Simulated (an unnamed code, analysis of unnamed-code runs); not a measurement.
# The vacancy V_B in BN (P6_3/mmc) at charge −1

How does the lattice of BN (P6_3/mmc) respond to V_B at charge −1, and which states lie at the filling edge? The model is a cell of 128 host atoms with 1 B taken out.

Main program and level: unnamed code; plane-wave PAW DFT, PBEsol; relaxation and single points of a defect supercell at fixed charge in a uniform background.

## (1) Set-up

The cell holds 127 atoms: 63 B and 64 N. Cell: a = 10.016 Å, b = 10.016 Å, c = 13.322 Å, α = 90.0°, β = 90.0°, γ = 120.0°. It derives from BN (space group P6_3/mmc). Nearest the centre at fractional (0.417, 0.583, 0.375): N83 at 1.45 Å, N51 at 1.45 Å, N44 at 1.45 Å, B81 at 2.50 Å, B18 at 2.50 Å, B42 at 2.50 Å, B10 at 2.50 Å, B89 at 2.50 Å. The cell carries charge −1.

Screening for the image-charge correction: ε∞ = (4.79, 4.79, 2.73), ε0 = (6.56, 6.56, 3.17), from a response run on this crystal (DFPT, PBEsol) at that run's own cell.

The cell's shortest repeat is 10.0 Å.

The run is spin-polarised, with the moment locked to 2 μB.

## (2) Relaxation, PBEsol

Random displacements of about 0.05 Å break the site symmetry at the start, so that the relaxation can reach a distorted minimum if there is one. Forces are taken at the zone centre alone. The cell holds 1 electron more than the neutral one, with a uniform background that keeps it neutral on the whole. The moment is locked at 2 μB to get this spin state; other moments, where tried, are runs of their own.

The input, qm1_M2.relax_smeared/input.yaml:

```yaml
crystal:
  lattice:
    - [2.504, 0.0, 0.0]
    - [-1.252, 2.168528, 0.0]
    - [0.0, 0.0, 6.661]
  atoms:
    - { symbol: B, position: [0.33333333, 0.66666667, 0.25] }
    - { symbol: B, position: [0.66666667, 0.33333333, 0.75] }
    - { symbol: "N", position: [0.66666667, 0.33333333, 0.25] }
    - { symbol: "N", position: [0.33333333, 0.66666667, 0.75] }
  supercell: [4, 4, 2]
  defects: [{ vacancy: 49 }]
total_charge: -1
basis:
  ecutwfc: 420
  xc_grid: 2
hamiltonian:
  xc: pbesol
kpoints:
  mp_grid: { grid: [1, 1, 1] }
magnetization:
  spin_polarized: true
  initial_magnetization: 2
  spin_locking: { lock_magnetization: hard }
scf:
  occupations: { method: fermi_dirac, width: 0.01 }
  max_iter: 60
output:
  forces: true
  charged_corrections: { epsilon: [4.79, 4.79, 2.73], static_epsilon: [6.56, 6.56, 3.17] }
relax:
  f_tol: 0.01
  max_steps: 80
  random_displacement: { amplitude: 0.05, seed: 7 }
checkpoint:
  write: "../qm1_M2.relax_smeared.run"
  compress: false
  write_wavefunctions: true
  write_every: 100000
```

Run with:

```
> dft run input.yaml --threads 4 --pin off --max-ram 14131MiB --backend cpu --events-out ev --progress --plain --runs-dir out
```

Numbers of over 12 decimals in the logs are rounded to 6 here.

What it wrote:

```text
[... repeated set-up lines and file paths are left out, and long positions are rounded to six places ...]
Engine: dft, aarch64-unknown-linux-gnu
Pseudopotentials: kind: paw
Pseudopotential: B, paw, valence charge 3, recommended cutoff 420 eV (normal), B.paw
Pseudopotential: N, paw, valence charge 5, recommended cutoff 420 eV (normal), N.paw
Functional definition: PBEsol
  exchange = pbesol_x
  correlation = pbesol_c
Crystal: 127 atoms, lattice volume = 1157.414 Å³
Basis set: ecut = 420 eV, 22641 PW (Γ), exchange–correlation on 144×144×180 points (8 copies of the dense FFT grid, shifted against one another)
Bands: 383, of which v1, the nominal top of the filled ones, is band 255 counted from 1 (254 counted from 0)
Symmetry: 1 space group operations
k-points: 1
Non-local potential: B, projectors of the file, l = 0: 2, l = 1: 2, l = 2: 1
Non-local potential: N, projectors of the file, l = 0: 2, l = 1: 2, l = 2: 1
PAW form: soft (Blöchl's): semilocal exchange-correlation on the pseudo side does not see the compensation charge
PAW frozen core: B, regenerated for the run's functional, and the local potential with it (the file was generated under x = pbe(κ = 0.804, μ = 0.219515), c = pbe(β = 0.066725))
PAW frozen core: N, regenerated for the run's functional, and the local potential with it (the file was generated under x = pbe(κ = 0.804, μ = 0.219515), c = pbe(β = 0.066725))
PAW one-centre angular grid: B, 110 points (default); XC on 64 Gauss nodes
PAW one-centre angular grid: N, 110 points (default); XC on 64 Gauss nodes
Starting moments: Σ|m| = 2 μB on 127 of 127 sites
Initial wavefunctions: pseudopotential atomic-orbital guess
Functional: x = pbesol(κ = 0.804, μ = 0.123457), c = pbesol(β = 0.046)
SCF iter   1: F=—  HF=-34064.103466 eV  |F-HF|=—  |Δ(HF+E_count)|=         —  Δρ=7.07e-2 (↑7.01e-2 ↓7.07e-2)  dr2=2.19e2  dr2_m=1.29e0  M=2.000 μB ∫|m|=2.042 μB  β_m=0.30  ethr=3.10e-3  ⟨swp⟩=6.0  Hψ=3432  notcnv=0  defer=65
preconditioner: auto → Resta (q_TF=auto, 2.380 Å⁻¹)  ε∞=3.2  [insulator: Δε(μ)=0.731 eV  Ē_g=16.585 eV  σ=0.010 eV  W_gap=1.00  n_scr=262 (ndim 8)  ℏωp=24.6 eV  f_vac=0.000  D(μ)=0.00/eV (n_scr^D=0)  ε∞_Penn≈3.2]
spin=Collinear: Resta preconditioning applied to the charge; magnetization (m = ρ↑ − ρ↓) channel mixes plain (no charge-response kernel on spin).
SCF iter   2: F=—  HF=-34013.406521 eV  |F-HF|=—  |Δ(HF+E_count)|=    5.07e1  Δρ=4.16e-2 (↑4.11e-2 ↓4.16e-2)  dr2=7.33e1  dr2_m=6.54e-1  M=2.000 μB ∫|m|=2.042 μB  β_m=0.48  ethr=3.10e-3  ⟨swp⟩=2.0  Hψ=1406  notcnv=0  defer=242
SCF iter   3: F=—  HF=-33987.890054 eV  |F-HF|=—  |Δ(HF+E_count)|=    2.55e1  Δρ=1.28e-2 (↑1.27e-2 ↓1.28e-2)  dr2=6.18e0  dr2_m=7.42e-2  M=2.000 μB ∫|m|=2.117 μB  β_m=0.63  ethr=3.10e-3  ⟨swp⟩=2.5  Hψ=1053  notcnv=0  defer=242
SCF iter   4: F=—  HF=-33985.808342 eV  |F-HF|=—  |Δ(HF+E_count)|=    2.08e0  Δρ=1.94e-3 (↑1.90e-3 ↓1.94e-3)  dr2=1.62e-1  dr2_m=1.27e-3  M=2.000 μB ∫|m|=2.192 μB  β_m=0.81  ethr=1.21e-3  ⟨swp⟩=3.5  Hψ=1407  notcnv=0  defer=242
SCF iter   5: F=—  HF=-33985.898435 eV  |F-HF|=—  |Δ(HF+E_count)|=   9.01e-2  Δρ=9.71e-4 (↑8.22e-4 ↓9.71e-4)  dr2=3.64e-2  dr2_m=3.49e-4  M=2.000 μB ∫|m|=2.216 μB  β_m=0.76  ethr=3.17e-5  ⟨swp⟩=3.0  Hψ=952  notcnv=0  defer=242
SCF iter   6: F=—  HF=-33985.902378 eV  |F-HF|=—  |Δ(HF+E_count)|=   3.94e-3  Δρ=4.70e-4 (↑3.65e-4 ↓4.70e-4)  dr2=7.75e-3  dr2_m=1.17e-4  M=2.000 μB ∫|m|=2.221 μB  β_m=0.67  ethr=7.14e-6  ⟨swp⟩=3.0  Hψ=1057  notcnv=0  defer=242
SCF iter   7: F=—  HF=-33985.902567 eV  |F-HF|=—  |Δ(HF+E_count)|=   1.88e-4  Δρ=1.26e-4 (↑1.21e-4 ↓1.26e-4)  dr2=5.42e-4  dr2_m=3.65e-6  M=2.000 μB ∫|m|=2.222 μB  β_m=0.67  ethr=1.52e-6  ⟨swp⟩=3.0  Hψ=957  notcnv=0  defer=242
SCF iter   8: F=—  HF=-33985.902854 eV  |F-HF|=—  |Δ(HF+E_count)|=   2.87e-4  Δρ=4.67e-5 (↑4.41e-5 ↓4.67e-5)  dr2=7.63e-5  dr2_m=5.91e-7  M=2.000 μB ∫|m|=2.223 μB  β_m=0.71  ethr=1.06e-7  ⟨swp⟩=2.0  Hψ=1270  notcnv=0  defer=242
SCF iter   9: F=—  HF=-33985.902958 eV  |F-HF|=—  |Δ(HF+E_count)|=   1.04e-4  Δρ=1.32e-5 (↑1.30e-5 ↓1.32e-5)  dr2=6.88e-6  dr2_m=3.48e-8  M=2.000 μB ∫|m|=2.223 μB  β_m=0.74  ethr=1.50e-8  ⟨swp⟩=2.0  Hψ=1034  notcnv=0  defer=242
SCF iter  10: F=-33985.902970 eV  HF=-33985.902970 eV  |F-HF|=6.79e-8  |Δ(HF+E_count)|=   1.21e-5  Δρ=4.00e-6 (↑3.69e-6 ↓4.00e-6)  dr2=6.56e-7  dr2_m=7.52e-9  M=2.000 μB ∫|m|=2.223 μB  ethr=4.90e-10  ⟨swp⟩=3.5  Hψ=1796  notcnv=0
SCF 1 converged in 10 iterations: F = -33985.902970 eV  dr2 = 6.56e-7
  greatest PAW one-centre occupation: 0.820 electrons in one spin orbital (limit 2), on the N atom at site 50 (counted from 0), in its partial waves of l = 0
relax step   1: F+E_penalty+E_count = -33985.90297019 eV  Δ(F+E_penalty+E_count) = +0.000e0 eV  max|allowed force component| = 4.666e0 eV/Å  Δτ_max = 0.0000 Å  (10 SCF iters, dr2 threshold 2.50e-6 eV, accepted)
[... the SCF cycles and remarks between the steps are left out from here to the last step ...]
relax step   2: F+E_penalty+E_count = -33991.07661121 eV  Δ(F+E_penalty+E_count) = -5.174e0 eV  max|allowed force component| = 2.371e0 eV/Å  Δτ_max = 0.1901 Å  (7 SCF iters, dr2 threshold 1.00e-4 eV, accepted)
relax step   3: F+E_penalty+E_count = -33992.77552339 eV  Δ(F+E_penalty+E_count) = -1.699e0 eV  max|allowed force component| = 2.210e-1 eV/Å  Δτ_max = 0.2000 Å  (7 SCF iters, dr2 threshold 1.00e-4 eV, accepted)
relax step   4: F+E_penalty+E_count = -33992.82817530 eV  Δ(F+E_penalty+E_count) = -5.265e-2 eV  max|allowed force component| = 4.121e-2 eV/Å  Δτ_max = 0.0892 Å  (9 SCF iters, dr2 threshold 3.05e-6 eV, accepted)
relax step   5: F+E_penalty+E_count = -33992.84474251 eV  Δ(F+E_penalty+E_count) = -1.657e-2 eV  max|allowed force component| = 7.794e-2 eV/Å  Δτ_max = 0.1064 Å  (10 SCF iters, dr2 threshold 1.06e-7 eV, accepted)
relax step   6: F+E_penalty+E_count = -33992.84597956 eV  Δ(F+E_penalty+E_count) = -1.237e-3 eV  max|allowed force component| = 2.508e-2 eV/Å  Δτ_max = 0.0333 Å  (8 SCF iters, dr2 threshold 3.80e-7 eV, accepted)
SCF iter   1: F=—  HF=-33992.857851 eV  |F-HF|=—  |Δ(HF+E_count)|=         —  Δρ=9.40e-4 (↑9.40e-4 ↓9.30e-4)  dr2=3.84e-2  dr2_m=7.87e-4  M=2.000 μB ∫|m|=2.238 μB  β_m=0.30  ethr=5.90e-5  ⟨swp⟩=5.0  Hψ=2134  notcnv=0  defer=243
SCF iter   2: F=—  HF=-33992.851378 eV  |F-HF|=—  |Δ(HF+E_count)|=   6.47e-3  Δρ=6.38e-4 (↑6.38e-4 ↓6.33e-4)  dr2=1.47e-2  dr2_m=4.25e-4  M=2.000 μB ∫|m|=2.238 μB  β_m=0.56  ethr=7.52e-6  ⟨swp⟩=1.5  Hψ=884  notcnv=0  defer=245
SCF iter   3: F=—  HF=-33992.848015 eV  |F-HF|=—  |Δ(HF+E_count)|=   3.36e-3  Δρ=9.88e-5 (↑8.68e-5 ↓9.88e-5)  dr2=3.12e-4  dr2_m=2.14e-5  M=2.000 μB ∫|m|=2.238 μB  β_m=0.78  ethr=2.89e-6  ⟨swp⟩=2.0  Hψ=914  notcnv=0  defer=245
SCF iter   4: F=—  HF=-33992.848021 eV  |F-HF|=—  |Δ(HF+E_count)|=   5.63e-6  Δρ=6.50e-5 (↑4.14e-5 ↓6.50e-5)  dr2=1.48e-4  dr2_m=3.85e-6  M=2.000 μB ∫|m|=2.238 μB  β_m=0.63  ethr=6.12e-8  ⟨swp⟩=2.0  Hψ=981  notcnv=0  defer=245
SCF iter   5: F=—  HF=-33992.848021 eV  |F-HF|=—  |Δ(HF+E_count)|=   4.60e-7  Δρ=1.14e-5 (↑1.01e-5 ↓1.14e-5)  dr2=6.00e-6  dr2_m=1.09e-7  M=2.000 μB ∫|m|=2.238 μB  β_m=0.75  ethr=2.90e-8  ⟨swp⟩=2.5  Hψ=982  notcnv=0  defer=245
SCF iter   6: F=—  HF=-33992.847963 eV  |F-HF|=—  |Δ(HF+E_count)|=   5.72e-5  Δρ=4.60e-6 (↑4.31e-6 ↓4.60e-6)  dr2=9.87e-7  dr2_m=1.64e-8  M=2.000 μB ∫|m|=2.238 μB  β_m=0.87  ethr=1.18e-9  ⟨swp⟩=2.0  Hψ=943  notcnv=0  defer=245
SCF iter   7: F=—  HF=-33992.847964 eV  |F-HF|=—  |Δ(HF+E_count)|=   6.54e-7  Δρ=2.63e-6 (↑2.55e-6 ↓2.63e-6)  dr2=2.66e-7  dr2_m=1.27e-9  M=2.000 μB ∫|m|=2.238 μB  β_m=0.75  ethr=1.93e-10  ⟨swp⟩=2.0  Hψ=1029  notcnv=0  defer=245
SCF iter   8: F=-33992.847964 eV  HF=-33992.847964 eV  |F-HF|=4.92e-9  |Δ(HF+E_count)|=   2.71e-8  Δρ=4.90e-7 (↑4.47e-7 ↓4.90e-7)  dr2=8.00e-9  dr2_m=4.07e-10  M=2.000 μB ∫|m|=2.238 μB  ethr=1.96e-11  ⟨swp⟩=3.5  Hψ=1796  notcnv=0
SCF 7 converged in 8 iterations: F = -33992.847964 eV  dr2 = 8.00e-9
relax step   7: F+E_penalty+E_count = -33992.84796408 eV  Δ(F+E_penalty+E_count) = -1.985e-3 eV  max|allowed force component| = 2.705e-3 eV/Å  Δτ_max = 0.0173 Å  (8 SCF iters, accepted)
NSCF: frozen V_eff on 1 k-points
the band table was solved once a step of the walk had ended and its energy, with any forces and stress, was formed, with the checks that follow a solve (3361 applications of the Hamiltonian). They found nothing against the state; [...]
SCF converged after 8 iterations
Stability checked in part: among states of this total moment the steps that led to this state did not find it unstable. No probe was made; neither looks for a lower state of another moment (fixed_total_moment; see scf.lower_state_search)
Magnetization: 2.0000 μB (256.0000 up, 254.0000 down)
Absolute magnetization: 2.2413 μB (∫|ρ↑−ρ↓|, with the PAW one-centre terms)
Spin contamination: 0.0087 ħ² per cell (⟨S²⟩ above its minimum at these occupations)
Per-site moments (μB) at R_I (Å): [(1.8300475814467614e-6, 0.595740), (-0.00155017, 0.595161), (-4.99727922275416e-5, 0.596372), [... 124 left out ...]
Free energy (F): -33992.847964 eV
Harris-Foulkes:  -33992.847964 eV  (|F-HF|=4.92e-9)
Internal energy: -33992.847964 eV  (E = F + TS)
E sigma→0 (E₀):  -33992.847964 eV
Fermi energy:    6.234999 (↑ 7.037162, ↓ 6.101879) eV
--- Per-component energies (eV) ---
  E_band       = -1297.114961
  E_kinetic    = 11662.512749
  E_local      = -22231.185208  (includes V_loc(G=0)·N_el)
  E_nonlocal   = 3701.379082
  E_hartree    = 7141.255773
  E_xc         = -5811.858219
  E_vxc        = -7244.388619  (∫ρ·V_xc dr)
  E_paw        = -12656.285609  (= ΣΔE_a)
  E_vpaw       = -1467.949317  (= ΣTr[D̂ρ^β])
  E_aug_tail   = 0.006308  (compensation charges beyond the density's cutoff)
  E_ewald      = -15801.397954
  E_core_change = 2.725113  (= ΣΔE_core)
  E_smearing   = -0.000000  (= −TS)
  E_closure    = -0.000000  (closes the sum)
  E_deformation_potential = -13.454692  (in the stress; not in F)
  Σ components = -33992.847964   (vs F -33992.847964, Δ=0.00e0)
--- Forces (eV/Å), atoms counted from 1 ---
  atom   1  B     -0.00017484    -0.00011512    -0.00022504
  atom   2  B      0.00095867     0.00004011     0.00098821
  [... 7 atoms left out ...]
  atom  10  B     -0.00143805     0.00204105     0.00080915
  [... 7 atoms left out ...]
  atom  18  B      0.00129573    -0.00217179     0.00075781
  [... 23 atoms left out ...]
  atom  42  B      0.00163837     0.00193605     0.00092689
  [... 1 atom left out ...]
  atom  44  N      0.00009898    -0.00111996     0.00203565
  [... 6 atoms left out ...]
  atom  51  N     -0.00025063     0.00029505     0.00070531
  [... 5 atoms left out ...]
  atom  57  B      0.00270532     0.00077586     0.00030394
  [... 17 atoms left out ...]
  atom  75  N     -0.00086765     0.00040023     0.00074948
  [... 5 atoms left out ...]
  atom  81  B     -0.00117697    -0.00176318     0.00014080
  [... 1 atom left out ...]
  atom  83  N      0.00090563     0.00066060    -0.00017272
  [... 5 atoms left out ...]
  atom  89  B     -0.00216319    -0.00088914    -0.00013004
  [... 38 atoms left out ...]
  max |Σ_I F_I| component: 1.26e-5 eV/Å
--- Charged-cell corrections in eV (Makov–Payne, q = -1.000 e, ε = [6.560, 6.560, 3.170]) ---
  F (periodic)     = -33992.847964  (uncorrected; the corrections below are reported, never added to it)
  E_corr1          = +0.299466  (monopole, q²α_M/2ε̄L, of the cell on which ε is isotropic)
  F Makov-Payne    = -33992.548498  (F + E_corr1; no measured alignment; for a localised charge, not one spread in a band: unchecked)
  no potential alignment in this run, which stands beside a crystal: run the host's input off dft write-host-input, and read the two finished runs by dft place-levels (neither reads a slab, a wire or a sheet, whose cell leaves a vacuum)
--- Band table (eV) ---
  k-point 0 ↑: bands = ["-13.4977", "-13.1874", "-13.1673", "-12.5150", [... 375 left out ...] "16.2310", "16.2313", "16.2370", "16.2375"]
  k-point 0 ↓: bands = ["-13.4977", "-13.1876", "-13.1663", "-12.4710", [... 375 left out ...] "16.2339", "16.2341", "16.2366", "16.2369"]
--- Relaxed structure (7 steps of the walk, 7 accepted, 0 SCFs on fresh bases) ---
  F+E_penalty+E_count = -33992.84796408 eV   max|allowed force component| = 2.705e-3 eV/Å
  atoms:
    - { symbol: B, position: [0.083499, 0.166687, 0.127126] }
    - { symbol: B, position: [0.166509, 0.083400, 0.374895] }
    [... 7 atoms left out ...]
    - { symbol: B, position: [0.167912, 0.335318, 0.374845] }
    [... 7 atoms left out ...]
    - { symbol: B, position: [0.167909, 0.582707, 0.374897] }
    [... 23 atoms left out ...]
    - { symbol: B, position: [0.417029, 0.335319, 0.374843] }
    [... 1 atom left out ...]
    - { symbol: N, position: [0.328789, 0.407955, 0.374746] }
    [... 6 atoms left out ...]
    - { symbol: N, position: [0.328785, 0.670949, 0.374911] }
    [... 5 atoms left out ...]
    - { symbol: B, position: [0.417027, 0.831824, 0.374926] }
    [... 17 atoms left out ...]
    - { symbol: N, position: [0.583812, 0.415926, 0.374892] }
    [... 5 atoms left out ...]
    - { symbol: B, position: [0.664420, 0.582708, 0.374960] }
    [... 1 atom left out ...]
    - { symbol: N, position: [0.591786, 0.670951, 0.375053] }
    [... 5 atoms left out ...]
    - { symbol: B, position: [0.664420, 0.831830, 0.374988] }
    [... 38 atoms left out ...]
```

Run time: 2.8 min. Hardware: 4 threads of Arm Neoverse V1, shared host; peak memory 2.7 GiB.

The steps of the relaxation:

| step | energy less that of the first step (eV) | largest force component (eV/Å) |
| --- | --- | --- |
| 1 | 0.0000 | 4.6664 |
| 2 | -5.1736 | 2.3714 |
| 3 | -6.8726 | 0.2210 |
| 4 | -6.9252 | 0.0412 |
| 5 | -6.9418 | 0.0779 |
| 6 | -6.9430 | 0.0251 |
| 7 | -6.9450 | 0.0027 |

The atoms that moved most (Å, from the sites as typed, ahead of the random displacement):

| atom | dx | dy | dz | length |
| --- | --- | --- | --- | --- |
| N51 | -0.068 | 0.038 | -0.002 | 0.078 |
| N44 | -0.003 | -0.075 | -0.004 | 0.075 |
| N83 | 0.062 | 0.038 | 0.000 | 0.072 |
| B49 | 0.003 | -0.002 | 0.046 | 0.046 |
| B80 | -0.002 | -0.002 | 0.046 | 0.046 |
| B41 | 0.000 | 0.002 | 0.046 | 0.046 |
| B52 | 0.003 | -0.001 | -0.043 | 0.043 |
| B84 | -0.002 | -0.001 | -0.043 | 0.043 |

The largest force component ends at 0.0027 eV/Å, within the tolerance of 0.01 eV/Å. The energy fell by 6.94 eV, counted from the randomly displaced start.

The atoms nearest to the centre after the run:

| atom | distance (Å) |
| --- | --- |
| N83 | 1.519 |
| N44 | 1.521 |
| N51 | 1.522 |
| B81 | 2.485 |
| B89 | 2.485 |
| B42 | 2.486 |
| B57 | 2.487 |
| B10 | 2.488 |
| B18 | 2.488 |

[end of part 1 of 2]

[Logs are printed without paths, hosts, clocks, repeated set-up lines and the standing remarks that a program may print on its own settings, such as how far it seeks lower states.]

[Hosts, paths, dates, database ids (printed as entryN), source tags and the programs' standing remarks are cut or masked in the printed files.]

[A defect's name tells the site on which it was built; relaxed atoms can leave that site.]

[For some hosts the program warned that the k-mesh of the response run may be too coarse for force constants and the static dielectric constant; such warnings are not shown here.]
